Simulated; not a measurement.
## Zn_i (6-fold void) in ZnO (P6_3mc): charge-transition levels and formation energies

Charge states of Zn_i (6-fold void) in ZnO (P6_3mc), set against the band edges. Model: a cell of 72 host atoms with 1 Zn put in.

Calculated with an electronic-structure code; place-levels on r2SCAN runs: charge-transition levels and formation energies with image-charge correction and potential alignment at the atomic sites; PAW set soft_1.

Experimental background.

For ZnO, wurtzite (bulk crystal), “Band structure of ZnO from resonant x-ray emission spectroscopy” (2008, arxiv:0805.4641) quotes earlier work: band gap (fundamental direct gap at Gamma, experimental literature value) 3.4 eV [Rounded literature value quoted in passing for comparison with theory; sample, method and …].

## (1) Set-up

The cell holds 73 atoms: 37 Zn and 36 O. Its edges and angles: a = 9.705 Å, b = 9.705 Å, c = 10.424 Å, α = 90.0°, β = 90.0°, γ = 120.0°. It derives from ZnO (space group P6_3mc). Nearest the centre at fractional (0.719, 0.772, 0.345): Zn73 at 0.00 Å, Zn70 at 1.89 Å, O68 at 1.89 Å, O67 at 1.90 Å, O43 at 1.90 Å, Zn65 at 1.90 Å, Zn41 at 1.90 Å, Zn62 at 2.92 Å.

As a file:

```xyz
73
Lattice="9.7047 0.0000 0.0000 -4.8523 8.4045 0.0000 0.0000 0.0000 10.4244" Properties=species:S:1:pos:R:3 pbc="T T T"
Zn    1.6174    0.9338    2.6083
Zn    0.0000    1.8677    0.0022
O     1.6174    0.9338    4.5862
O     0.0000    1.8677    1.9801
Zn    1.6174    0.9338    7.8205
Zn    0.0000    1.8677    5.2144
O     1.6174    0.9338    9.7984
O     0.0000    1.8677    7.1923
Zn    0.0000    3.7353    2.6083
Zn   -1.6174    4.6692    0.0022
O     0.0000    3.7353    4.5862
O    -1.6174    4.6692    1.9801
Zn    0.0000    3.7353    7.8205
Zn   -1.6174    4.6692    5.2144
O     0.0000    3.7353    9.7984
O    -1.6174    4.6692    7.1923
Zn   -1.6174    6.5368    2.6083
Zn   -3.2349    7.4707    0.0022
O    -1.6174    6.5368    4.5862
O    -3.2349    7.4707    1.9801
Zn   -1.6174    6.5368    7.8205
Zn   -3.2349    7.4707    5.2144
O    -1.6174    6.5368    9.7984
O    -3.2349    7.4707    7.1923
Zn    4.8523    0.9338    2.6083
Zn    3.2349    1.8677    0.0022
O     4.8523    0.9338    4.5862
O     3.2349    1.8677    1.9801
Zn    4.8523    0.9338    7.8205
Zn    3.2349    1.8677    5.2144
O     4.8523    0.9338    9.7984
O     3.2349    1.8677    7.1923
Zn    3.2349    3.7353    2.6083
Zn    1.6174    4.6692    0.0022
O     3.2349    3.7353    4.5862
O     1.6174    4.6692    1.9801
Zn    3.2349    3.7353    7.8205
Zn    1.6174    4.6692    5.2144
O     3.2349    3.7353    9.7984
O     1.6174    4.6692    7.1923
Zn    1.6174    6.5368    2.6083
Zn    0.0000    7.4707    0.0022
O     1.6174    6.5368    4.5862
O     0.0000    7.4707    1.9801
Zn    1.6174    6.5368    7.8205
Zn    0.0000    7.4707    5.2144
O     1.6174    6.5368    9.7984
O     0.0000    7.4707    7.1923
Zn    8.0872    0.9338    2.6083
Zn    6.4698    1.8677    0.0022
O     8.0872    0.9338    4.5862
O     6.4698    1.8677    1.9801
Zn    8.0872    0.9338    7.8205
Zn    6.4698    1.8677    5.2144
O     8.0872    0.9338    9.7984
O     6.4698    1.8677    7.1923
Zn    6.4698    3.7353    2.6083
Zn    4.8523    4.6692    0.0022
O     6.4698    3.7353    4.5862
O     4.8523    4.6692    1.9801
Zn    6.4698    3.7353    7.8205
Zn    4.8523    4.6692    5.2144
O     6.4698    3.7353    9.7984
O     4.8523    4.6692    7.1923
Zn    4.8523    6.5368    2.6083
Zn    3.2349    7.4707    0.0022
O     4.8523    6.5368    4.5862
O     3.2349    7.4707    1.9801
Zn    4.8523    6.5368    7.8205
Zn    3.2349    7.4707    5.2144
O     4.8523    6.5368    9.7984
O     3.2349    7.4707    7.1923
Zn    3.2349    6.4841    3.5972
```

The host's dielectric constants go in as inputs: (5.30, 5.30, 5.34) for the electrons alone, (10.07, 10.07, 10.93) with the ions, from a response run on this crystal (DFPT, PBEsol) at that run's own cell.

The cell's shortest repeat is 9.7 Å.

## (2) Charge states

A transition level is the Fermi level at which two charge states cost the same, so each charge needs its own total energy, at its own relaxed structure.

Random displacements of about 0.05 Å break the site symmetry at the start, so that the relaxation can reach a distorted minimum if there is one. Forces are taken at one point at (¼, ¼, ¼). The cell holds 1 electron more than the neutral one, with a uniform background that keeps it neutral on the whole. The electron count is odd, so at least one spin is unpaired; this run locks the moment at 1 μB.

The sampling was tested on the host first: at the k-points planned (1x1x1 shifted 0.25 0.25 0.25) its energy lies -0.008 eV an atom from the dense-mesh value, under the bound of 0.02 eV set for this test; that bounds the host's error, not the defect's.

One of the inputs; charge, spin and start change from state to state.

qm1_M1.relax/input.yaml

```yaml
crystal:
  lattice:
    - [3.23489549, 0.0, 0.0]
    - [-1.61744775, 2.80150168, 0.0]
    - [0.0, 0.0, 5.2122085]
  atoms:
    - { symbol: Zn, position: [0.66666667, 0.33333333, 0.50041752] }
    - { symbol: Zn, position: [0.33333333, 0.66666667, 0.00041752] }
    - { symbol: O, position: [0.66666667, 0.33333333, 0.87989248] }
    - { symbol: O, position: [0.33333333, 0.66666667, 0.37989248] }
  supercell: [3, 3, 2]
  defects:
    - { interstitial: { symbol: Zn, position: [0.719085, 0.771503, 0.345078] } }
total_charge: -1
basis:
  ecutwfc: 500
  xc_grid: 2
hamiltonian:
  xc: r2scan
  pseudopotentials: { kind: paw, paw: { folder: soft_1 } }
kpoints:
  mp_grid: { grid: [1, 1, 1], shift: [0.25, 0.25, 0.25] }
magnetization:
  spin_polarized: true
  initial_magnetization: 1
  spin_locking: { lock_magnetization: hard }
scf:
  occupations: { method: fixed }
  max_iter: 80
output:
  forces: true
  charged_corrections: { epsilon: [5.3, 5.3, 5.34], static_epsilon: [10.07, 10.07, 10.93] }
relax:
  f_tol: 0.02
  max_steps: 80
  random_displacement: { amplitude: 0.05, seed: 875 }
checkpoint:
  write: "../qm1_M1.relax.run"
  compress: false
  write_wavefunctions: true
  write_every: 100000
```

Started as:

```
$ dft run input.yaml --threads 4 --pin off --max-ram 15073MiB --backend cpu --events-out ev --progress --plain --runs-dir out
```

Defect states can disperse in a cell of this size, so the energy is taken again at a 2×2×2 shifted mesh, on the relaxed structure.

The run of this state that the levels use, under r2SCAN:

qm1_M1.point/input.yaml

```yaml
crystal:
  checkpoint: "../qm1_M1.relax.run"
  host: checkpoint
total_charge: -1
basis:
  ecutwfc: 500
  xc_grid: 2
hamiltonian:
  xc: r2scan
  pseudopotentials: { kind: paw, paw: { folder: soft_1 } }
kpoints:
  mp_grid: { grid: [2, 2, 2], shift: [0.5, 0.5, 0.5] }
magnetization:
  spin_polarized: true
  initial_magnetization: 1
  spin_locking: { lock_magnetization: hard }
scf:
  occupations: { method: fermi_dirac, width: 0.01 }
  max_iter: 80
output:
  forces: true
  eigenvalues: true
  charged_corrections:
    epsilon: [5.3, 5.3, 5.34]
    static_epsilon: [10.07, 10.07, 10.93]
    defect_position: [0.719085, 0.771503, 0.345078]
  eigenstates: { localisation: true }
  populations: true
  efg: {}
  band_densities: [{ bands: [v1, v1] }, { bands: [c1, c1] }]
  write_density: true
  write_potential: true
  volumetric_format: npy
checkpoint:
  read: "../qm1_M1.relax.run"
  write: "../qm1_M1.point.run"
  compress: false
  write_wavefunctions: false
  write_every: 100000
```

Relaxations under r2SCAN at one point at (¼, ¼, ¼); times on 4 threads of Arm Neoverse V2, shared host:

```
charge  moment (μB)  occupations    outcome  steps  largest displacement against the far atoms (Å)     time
    −1            1        fixed  converged     13                                            0.87   15 min
     0            0        fixed  converged      8                                            0.90  4.6 min
    +1            1        fixed  converged      8                                            0.87   10 min
    +2            0        fixed  converged      8                                            0.87  4.5 min
     0            2        fixed  converged     11                                            0.93   12 min
```

Single points under r2SCAN at a 2×2×2 shifted mesh; times on 4 threads of Arm Neoverse V2, shared host:

```
charge  moment (μB)  occupations    outcome     time
    −1            1  fermi-dirac  converged  8.9 min
     0            0  fermi-dirac  converged  3.3 min
    +1            1  fermi-dirac  converged  7.4 min
    +2            0  fermi-dirac  converged  2.8 min
     0            2  fermi-dirac  converged  8.7 min
```

Distances (Å) from Zn73 to the nearest atoms after relaxation with r2SCAN:

| charge | moment (μB) | 1. | 2. | 3. | 4. | 5. | 6. |
| --- | --- | --- | --- | --- | --- | --- | --- |
| −1 | 1 | O 1.96 | O 2.22 | O 2.22 | Zn 2.30 | Zn 2.49 | Zn 2.49 |
| 0 | 0 | O 2.01 | O 2.01 | O 2.01 | Zn 2.41 | Zn 2.41 | Zn 2.42 |
| 0 | 2 | O 2.00 | O 2.01 | O 2.01 | Zn 2.42 | Zn 2.42 | Zn 2.42 |
| +1 | 1 | O 2.00 | O 2.00 | O 2.01 | Zn 2.42 | Zn 2.42 | Zn 2.42 |
| +2 | 0 | O 2.00 | O 2.00 | O 2.00 | O 2.39 | O 2.40 | Zn 2.42 |

## (3) Levels against the band edges, r2SCAN

A charged cell interacts with its images and the background, and its potential has another zero than the host's. place-levels removes the first by a point-charge model, screened by the static dielectric constant since the ions have relaxed around the charge, and the second by comparing potentials at atoms far from the defect.

The host is a run of the defect-free crystal in the same cutoffs, grids and k-points, so that basis and sampling errors cancel in part in the differences. The host is run in a cell of 4 atoms on a matching mesh. Its band edges are searched through the zone by a band path, so the gap is smaller than, or equal to, that on the mesh. Chemical potentials are energies per atom of Zn (hcp), run with the same functional and cutoff.

levels.point.yaml

```yaml
host:
  run: host.point.run
states: [qm1_M1.point.run, q0.point.run, qp1_M1.point.run, qp2.point.run, q0_M2.point.run]
geometry_from:
  qm1_M1.point.run: qm1_M1.relax.run
  q0.point.run: q0.relax.run
  qp1_M1.point.run: qp1_M1.relax.run
  qp2.point.run: qp2.relax.run
  q0_M2.point.run: q0_M2.relax.run
  host.point.run: host.relax.run
chemical_potentials:
  Zn:
    energy: -3325.676395
    dataset: "<sha256 of the dataset>"
epsilon: [5.3, 5.3, 5.34]
static_epsilon: [10.07, 10.07, 10.93]
vertical:
  - { from: qm1_M1.point.run, to: qm1_M1.point_neutral.run }
  - { from: qp1_M1.point.run, to: qp1_M1.point_neutral.run }
  - { from: qp2.point.run, to: qp2.point_neutral.run }
```

Started as:

```
$ dft place-levels levels.point.yaml -- --threads 4 --pin off --max-ram 15073MiB
```

Numbers of over 12 decimals in the logs are rounded to 6 here.

The log of the run:

```text
[... repeated set-up lines and file paths are left out, and long positions are rounded to six places ...]
(+2/+1) 1.277 eV above the valence edge (+1.647 eV without the band-filling correction), in the conduction band
(+1/0) 1.456 eV above the valence edge (+1.935 eV without the band-filling correction), in the conduction band
(0/-1) 2.199 eV above the valence edge (+2.885 eV without the band-filling correction), in the conduction band
formation energy of charge +2: -0.053 eV with the Fermi level at the valence edge
formation energy of charge +1: +1.225 eV with the Fermi level at the valence edge
formation energy of charge 0: +2.681 eV with the Fermi level at the valence edge
formation energy of charge -1: +4.880 eV with the Fermi level at the valence edge
vertical -1 to 0: no energy, since no alignment is typed
  the change from vertical[0].from (qm1_M1.point.run) to vertical[0].to (qm1_M1.point_neutral.run): by its potential at epsilon [5.3, 5.3, 5.34] it is spread over the cell along a vector, with an rms radius of about 6.7 Å (4.1 4.1 3.4 Å across the planes of [...]
vertical +1 to 0: no energy, since no alignment is typed
  the change from vertical[1].from (qp1_M1.point.run) to vertical[1].to (qp1_M1.point_neutral.run): by its potential at epsilon [5.3, 5.3, 5.34] it stands at 0.651 0.685 0.345, with an rms radius of about 5.2 Å (2.9 2.9 3.2 Å across the planes of the cell's [...]
vertical +2 to 0: no energy, since no alignment is typed
  the change from vertical[2].from (qp2.point.run) to vertical[2].to (qp2.point_neutral.run): by its potential at epsilon [5.3, 5.3, 5.34] it stands at 0.648 0.688 0.336, with an rms radius of about 5.3 Å (2.9 2.9 3.3 Å across the planes of the cell's [...]
  edges by r2scan, gap 1.235 eV; the host is sampled to repeats of 19.41 Å
  the defect's cells are sampled to repeats of 19.41 Å, like sampling
  charge +2: -143557.1419 eV with its correction of +1.230 eV, at epsilon [10.07, 10.07, 10.93], aligned at sites: +0.1963 eV, mean over 32 atomic sites at or beyond 4.85 Å from the defect at [0.7191, 0.7715, 0.3451], with +0.000711 for the charge's moments [...]
  charge +1: -143548.5773 eV with its correction of +0.486 eV, at epsilon [10.07, 10.07, 10.93], aligned at sites: +0.2766 eV, mean over 32 atomic sites at or beyond 4.85 Å from the defect at [0.7191, 0.7715, 0.3451], with +0.000614 for the charge's moments [...]
  charge 0: +0.000 eV for its dipole among its images, +0.014 omitted
  charge -1: -143529.9225 eV with its correction of -0.169 eV, at epsilon [10.07, 10.07, 10.93], aligned at sites: +0.3783 eV, mean over 32 atomic sites at or beyond 4.85 Å from the defect at [0.7191, 0.7715, 0.3451], with +0.000025 for the charge's moments [...]
  charge 0: states[4] (q0_M2.point.run) stands 0.908 eV higher, with a moment of 2.00 μB against 0.00
  of states[3] (qp2.point.run): it parts from the run at its places by a charge that spreads by about 2.9 Å along one vector (1.5 Å or more is wide), by its potential at epsilon [5.3, 5.3, 5.34], taken for that of held ions (one typed too small widens it), [...]
  of states[2] (qp1_M1.point.run): how wide its charge is, is not read beside other atoms or cores, and a band state would take no correction. [...]
  of states[1] (q0.point.run): a band-filling correction moves a carrier to the host's band edge, which changes its energy by -0.848 eV; [...]
  of states[0] (qm1_M1.point.run): it parts from the run at its places by a charge that spreads by about 4.1 Å along one vector (1.5 Å or more is wide), by its potential at epsilon [5.3, 5.3, 5.34], taken for that of held ions (one typed too small widens it), [...]
  of states[4] (q0_M2.point.run): its alignment with the host at atomic sites is doubtful: the mean over the far sites moves by -0.0704 eV from their farther parts to their nearer, more than 0.05 eV. [...]
  of vertical[0].from (qm1_M1.point.run): its moments are held at its close (magnetization.spin_locking), by a field of 0.103 eV a Bohr magneton, and its energy and levels are of the state that this holds: a run that lets them go can end lower; [...]
  of vertical[1].from (qp1_M1.point.run): its displacements don't fall off away from the defect: farther atoms stand 0.046 Å off the host's places. [...]
  of vertical[1].to (qp1_M1.point_neutral.run): its displacements don't fall off away from the defect: farther atoms stand 0.046 Å off the host's places. [...]
  of vertical[2].from (qp2.point.run): its displacements don't fall off away from the defect: farther atoms stand 0.048 Å off the host's places. [...]
  of vertical[2].to (qp2.point_neutral.run): its displacements don't fall off away from the defect: farther atoms stand 0.048 Å off the host's places. [...]
```

It took 0.47 s on 4 threads of Arm Neoverse V2, shared host.

[end of part 1 of 2]

[Logs are printed without paths, hosts, clocks, repeated set-up lines and the standing remarks that a program may print on its own settings, such as how far it seeks lower states.]

[Hosts, paths, dates, database ids (printed as entryN), source tags and the programs' standing remarks are cut or masked in the printed files.]

[Where a table of states has a column of steps, it counts the stored structures, which are thinned; the runs took as many ionic steps or more.]

[A defect's name tells the site on which it was built; relaxed atoms can leave that site.]

[For some hosts the program warned that the k-mesh of the response run may be too coarse for force constants and the static dielectric constant; such warnings are not shown here.]
